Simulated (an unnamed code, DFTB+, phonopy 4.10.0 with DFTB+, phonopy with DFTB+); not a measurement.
# CaZn (Pm-3m): a ladder of cost for phonons, part 3 of 3

Wanted: phonons of CaZn (Pm-3m) from tight binding beside DFT, with their cost.

unnamed code; DFT LDA, scalar-relativistic, plane waves, PAW (first level; the others are named where they enter).

So far. Step 6 (Reference phonons by linear response): The lowest mode on the 3×3×3 mesh, acoustic ones at Γ apart, lies at 44 cm⁻¹. Step 9 (Displaced cells, DFTB+ GFN2-xTB): The largest force components lie between 0.10 and 0.13 eV/Å.

### 10. Force constants by phonopy, DFTB+ GFN2-xTB (continued)

Level of this step: GFN2-xTB tight binding, periodic (phonopy 4.10.0 with DFTB+).

The phonon density of states has structure finer than the step of the table below, so its rows give means over 10 cm⁻¹, whole bins alone (the curve runs from -10 to 237 cm⁻¹). Peaks (cm⁻¹: height): Ca 72.2: 0.0110, 166.9: 0.0371, 208.8: 0.0558; Zn 72.2: 0.0333, 87.7: 0.0335, 121.9: 0.0509, 208.8: 0.0138.

Phonopy on the run's constants, 17x17x17 mesh, Gaussian sigma 2.0 cm-1. Phonon density of states against wavenumber; means over each step; values in 1/cm⁻¹/cell:

| wavenumber (cm⁻¹) | Ca | Zn |
| --- | --- | --- |
| 0 | 2.1e-5 | 3.7e-5 |
| 10 | 2.4e-5 | 3.8e-5 |
| 20 | 2.9e-4 | 4.8e-4 |
| 30 | 5.9e-4 | 0.00111 |
| 40 | 0.00177 | 0.00439 |
| 50 | 0.00455 | 0.0118 |
| 60 | 0.00774 | 0.0212 |
| 70 | 0.00985 | 0.0288 |
| 80 | 0.00863 | 0.0276 |
| 90 | 0.00789 | 0.0286 |
| 100 | 0.00644 | 0.0259 |
| 110 | 0.00525 | 0.0378 |
| 120 | 0.00306 | 0.0465 |
| 130 | 3.0e-4 | 0.00918 |
| 140 | 0.00491 | 2.5e-4 |
| 150 | 0.0163 | 0.00163 |
| 160 | 0.0262 | 0.00432 |
| 170 | 0.0326 | 0.00663 |
| 180 | 0.0280 | 0.00750 |
| 190 | 0.0275 | 0.00797 |
| 200 | 0.0472 | 0.0127 |
| 210 | 0.0496 | 0.0124 |
| 220 | 0.0111 | 0.00305 |
| 230 | 1.1e-5 | 3.6e-6 |

Harmonic thermodynamic functions per atom, summed over the density of states scaled to three modes an atom; melting is ignored. Thermodynamic functions:

| T (K) | F_vib (meV/atom) | S (J/mol-atom/K) | C_V (J/mol-atom/K) |
| --- | --- | --- | --- |
| 0 | 25.79 | 0 | 0 |
| 50 | 25.06 | 4.646 | 9.148 |
| 100 | 20.19 | 14.09 | 17.84 |
| 200 | -2.4 | 28.42 | 22.75 |
| 300 | -37.06 | 37.91 | 23.93 |
| 400 | -80.12 | 44.86 | 24.36 |
| 500 | -129.5 | 50.32 | 24.57 |
| 600 | -184.1 | 54.81 | 24.68 |
| 700 | -242.9 | 58.62 | 24.75 |
| 800 | -305.4 | 61.93 | 24.8 |
| 900 | -371.2 | 64.85 | 24.83 |
| 1000 | -439.8 | 67.47 | 24.85 |

The top of the spectrum, reached at another wavevector, goes from 202 cm⁻¹ in the first level to 220 cm⁻¹ in the same cell, which was relaxed with LDA and not with GFN2-xTB.

### 11. Side by side: unnamed-code LDA and DFTB+ GFN2-xTB

Modes are matched by rank at each shared wavevector, so modes of unlike symmetry can be paired where their order differs.

Worked out from the results:

- root-mean-square difference: 15.81 cm⁻¹
- largest difference: 32.86 cm⁻¹
- root-mean-square difference on the path: 15.4 cm⁻¹
- largest difference on the path: 33.8 cm⁻¹

The 12 of 21 modes that differ most. Frequencies side by side:

| q (reciprocal lattice) | mode | unnamed-code LDA (cm⁻¹) | DFTB+ GFN2-xTB (cm⁻¹) |
| --- | --- | --- | --- |
| 0 0 0 | 4 | 174.1 | 195 |
| 0 0 0 | 5 | 174.1 | 195 |
| 0 0 0 | 6 | 174.1 | 195 |
| 0 0 0.3333 | 3 | 87.46 | 120.3 |
| 0 0 0.3333 | 4 | 154.3 | 169.9 |
| 0 0 0.3333 | 5 | 154.3 | 169.9 |
| 0 0.3333 0.3333 | 2 | 81.74 | 95.13 |
| 0 0.3333 0.3333 | 4 | 136.6 | 153.5 |
| 0 0.3333 0.3333 | 6 | 186.3 | 214.1 |
| 0.3333 0.3333 0.3333 | 2 | 82.73 | 95.14 |
| 0.3333 0.3333 0.3333 | 4 | 179.3 | 194.9 |
| 0.3333 0.3333 0.3333 | 6 | 188.9 | 202.4 |

Lines: unnamed-code LDA. Phonon branches along the path, in cm⁻¹:

| point | branch 1 | branch 2 | branch 3 | branch 4 | branch 5 | branch 6 |
| --- | --- | --- | --- | --- | --- | --- |
| Γ | 0 | 0 | 0 | 174 | 174 | 174 |
| halfway | 68 | 68 | 78 | 163 | 163 | 176 |
| X | 89 | 113 | 113 | 138 | 138 | 190 |
| halfway | 59 | 80 | 114 | 130 | 174 | 195 |
| M | 30 | 30 | 116 | 121 | 198 | 198 |
| halfway | 46 | 88 | 102 | 151 | 172 | 176 |
| Γ | 0 | 0 | 0 | 174 | 174 | 174 |
| halfway | 77 | 77 | 97 | 165 | 176 | 176 |
| R | 85 | 85 | 85 | 202 | 202 | 202 |
| halfway | 55 | 84 | 99 | 165 | 176 | 198 |
| X | 89 | 113 | 113 | 138 | 138 | 190 |
| R | 85 | 85 | 85 | 202 | 202 | 202 |
| halfway | 64 | 64 | 102 | 167 | 200 | 200 |
| M | 30 | 30 | 116 | 121 | 198 | 198 |

The same for DFTB+ GFN2-xTB:

| point | branch 1 | branch 2 | branch 3 | branch 4 | branch 5 | branch 6 |
| --- | --- | --- | --- | --- | --- | --- |
| Γ | 0 | 0 | 0 | 195 | 195 | 195 |
| X | 123 | 123 | 134 | 149 | 149 | 192 |
| M | 33 | 33 | 126 | 139 | 220 | 220 |
| Γ | 0 | 0 | 0 | 195 | 195 | 195 |
| R | 110 | 110 | 110 | 199 | 199 | 199 |
| X | 123 | 123 | 134 | 149 | 149 | 192 |
| R | 110 | 110 | 110 | 199 | 199 | 199 |
| M | 33 | 33 | 126 | 139 | 220 | 220 |

The first set of phonon branches as a text plot (rows in cm⁻¹):

```
    216 |
    207 |                                      *          *
    197 |          *******                 **** *******   *******
    188 |     *****  *    **              **     ***   *** *
    179 |   **      *       *           ***       * *       *
    170 |***       *         *********** *         * *       *
    161 |   **               **      ****           ***
    151 |     *   *                                   *
    142 |      ***          *                          ***    *
    133 |        ***      **
    124 |           ******                                     **
    115 |      ************                            ***     **
    106 |        **        * *        **             ***     **
     96 |     *             * *         *          ** *     *
     87 |    ***** *                 *   ********** **  ****
     78 |   **    *        * * *        *****   ****   *   *
     69 |   *      **     *         *  *          *         *
     60 |  *         *        *       *            ****      *
     50 |  *        *    *  *  **    *                        *
     41 |            **   ** **
     32 | *           ****     **  **                          **
     23 | *                     **
     14 |*                       * *
      5 |                         *
         Γ      X      M          Γ            R         R      M
```

Differences on the mesh leave out the acoustic modes at Γ and count each listed wavevector once.

The largest difference on the solved modes is 32.9 cm⁻¹, 16 % of the first level's highest frequency, between 87 and 120 cm⁻¹ as paired by rank.

### 12. The ladder

Results and cost are set side by side.

No LO-TO term in any row. Ladder, by row:

| level | volume (Å³/atom) | highest (cm⁻¹) | mean of the real modes (cm⁻¹) | deepest imaginary point, path included (cm⁻¹; 0: none) | zero-point energy (eV/cell) | CPU time (s) |
| --- | --- | --- | --- | --- | --- | --- |
| unnamed-code LDA | 22.23 | 202.3 | 125.8 | 0 | 0.04677 | 272 |
| DFTB+ GFN2-xTB | 22.23 | 220.3 | 138.6 | 0 | 0.05155 | – |

The highest mode spans 202.3 to 220.3 cm⁻¹ over the rows.

### 13. Outcome

```json
{
  "space group after relaxation": "Pm-3m",
  "volume per atom": "22.2 Å³",
  "highest optical zone-centre mode (no LO-TO term) (first level)": "174.1 cm⁻¹",
  "lowest mode on the q mesh (acoustic ones at the zone centre apart) (first level)": "44.1 cm⁻¹",
  "zero-point energy per atom (first level)": "23.4 meV",
  "heat capacity at 300 K (first level)": "24.1 J/(mol atoms K)",
  "highest frequency, unnamed-code LDA": "202.3 cm⁻¹",
  "highest frequency, DFTB+ GFN2-xTB": "220.3 cm⁻¹"
}
```

**Reading.** In the first level's cell, DFTB+ GFN2-xTB misses unnamed-code LDA by 7.8 % of its highest frequency (root mean square). With unnamed-code LDA, CaZn is stable on the wavevectors solved, and its spectrum reaches 202 cm⁻¹. Where modes are paired by rank, a crossing of modes can hide larger changes than these shares show. No phonons were obtained from DFTB+ GFN1-xTB. Fitted and semiempirical models are trusted only near the systems that they were fitted to. These are harmonic frequencies at zero temperature: anharmonic shifts and linewidths and thermal expansion are left out. In a metal the frequencies hang on the k mesh and the smearing, most of all near Kohn anomalies. The structure comes from a database and need not be the phase that is stable at ambient conditions.

Measured cost of this study's runs, whether or not they are used above (CaZn), all on 2 threads of Intel Xeon Platinum 8488C (Sapphire Rapids), shared host:

| program | run | level | atoms | k-mesh | cutoff | q-mesh | supercell | runs | wall time |
| --- | --- | --- | --- | --- | --- | --- | --- | --- | --- |
| unnamed code | SCF | LDA | 2 | 6×6×6 | 420 eV | – | – | 1 | 0.49 s |
| unnamed code | cell relaxation | LDA | 2 | 10×10×10 | 420 eV | – | – | 2 | 1.8 to 5.2 s each |
| unnamed code | cell relaxation | LDA | 2 | 12×12×12 | 420 eV | – | – | 1 | 4.6 s |
| unnamed code | DFPT phonons | LDA | 2 | 12×12×12 | 420 eV | 3×3×3 | – | 1 | 2.3 min |

[Host names and launcher messages were left out of these logs when they were recorded.]

[Logs are printed without paths, hosts, clocks, repeated set-up lines and the standing remarks that a program may print on its own settings, such as how far it seeks lower states.]

[Hosts, paths, dates, database ids (printed as entryN), source tags and the programs' standing remarks are cut or masked in the printed files.]
